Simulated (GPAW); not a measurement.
# Calculated records

## CaSe: optical spectrum from first principles

It takes space group Fm-3m (No. 225, cubic). Conventional cell: a = 5.912 Å, b = 5.912 Å, c = 5.912 Å, α = 90.00°, β = 90.00°, γ = 90.00°. Se has 6 Ca at 2.96 Å nearest. Ca has 6 Se at 2.96 Å nearest. Farther neighbours and most contacts between anions are not listed.

```yaml
method: DFT, LDA, plane-wave PAW (GPAW data sets), scalar-relativistic, RPA, optical limit (and 2 further levels or steps)
program: GPAW 26.7.0
settings_of_one_run: response mesh 16×16×16, line width 0.1 eV, local field cutoff 80 eV, cutoff 450 eV, RPA kernel
cost: 3 runs, 3.5 min in all on 1 thread of Arm Neoverse V1, shared host (the runs of this entry)
notes: The database entry behind the starting cell differs from later determinations by our own check (0.1 to 0.3 % short, probably kX units). Excitons and phonon-assisted transitions are missing; LDA gaps are as a rule too small, which pulls the onset down and ε∞ up. Distinct maxima of Im ε, read by a parabola through the highest points, lie at 4.52 eV (6.8), 4.95 eV (6.8), 5.50 eV (7.2) and 6.01 eV (6.7).
electronic_dielectric_constant_eps_infinity_mean_over_x_y_and_z_by_symmetry_where_fewer_were_run_rpa: 5.43
main_peak_of_im_epsilon_first_axis: 5.50 eV
centre_of_weight_of_the_strongest_loss_peak_in_the_window_first_axis: 15.1 eV
```

At this level (LDA, RPA) CaSe has ε∞ = 5.43 and n = 2.35 at 1550 nm, and Im ε peaks at 5.5 eV. On the mesh the gap is 1.89 eV and the least direct gap 2.84 eV, so on this mesh the band edges lie at different points.

[Machine, clock and banner lines and Python warnings are left out of the logs.]

[Logs are printed without paths, hosts, clocks, repeated set-up lines and the standing remarks that a program may print on its own settings, such as how far it seeks lower states.]

[Hosts, paths, dates, database ids (printed as entryN), source tags and the programs' standing remarks are cut or masked in the printed files.]
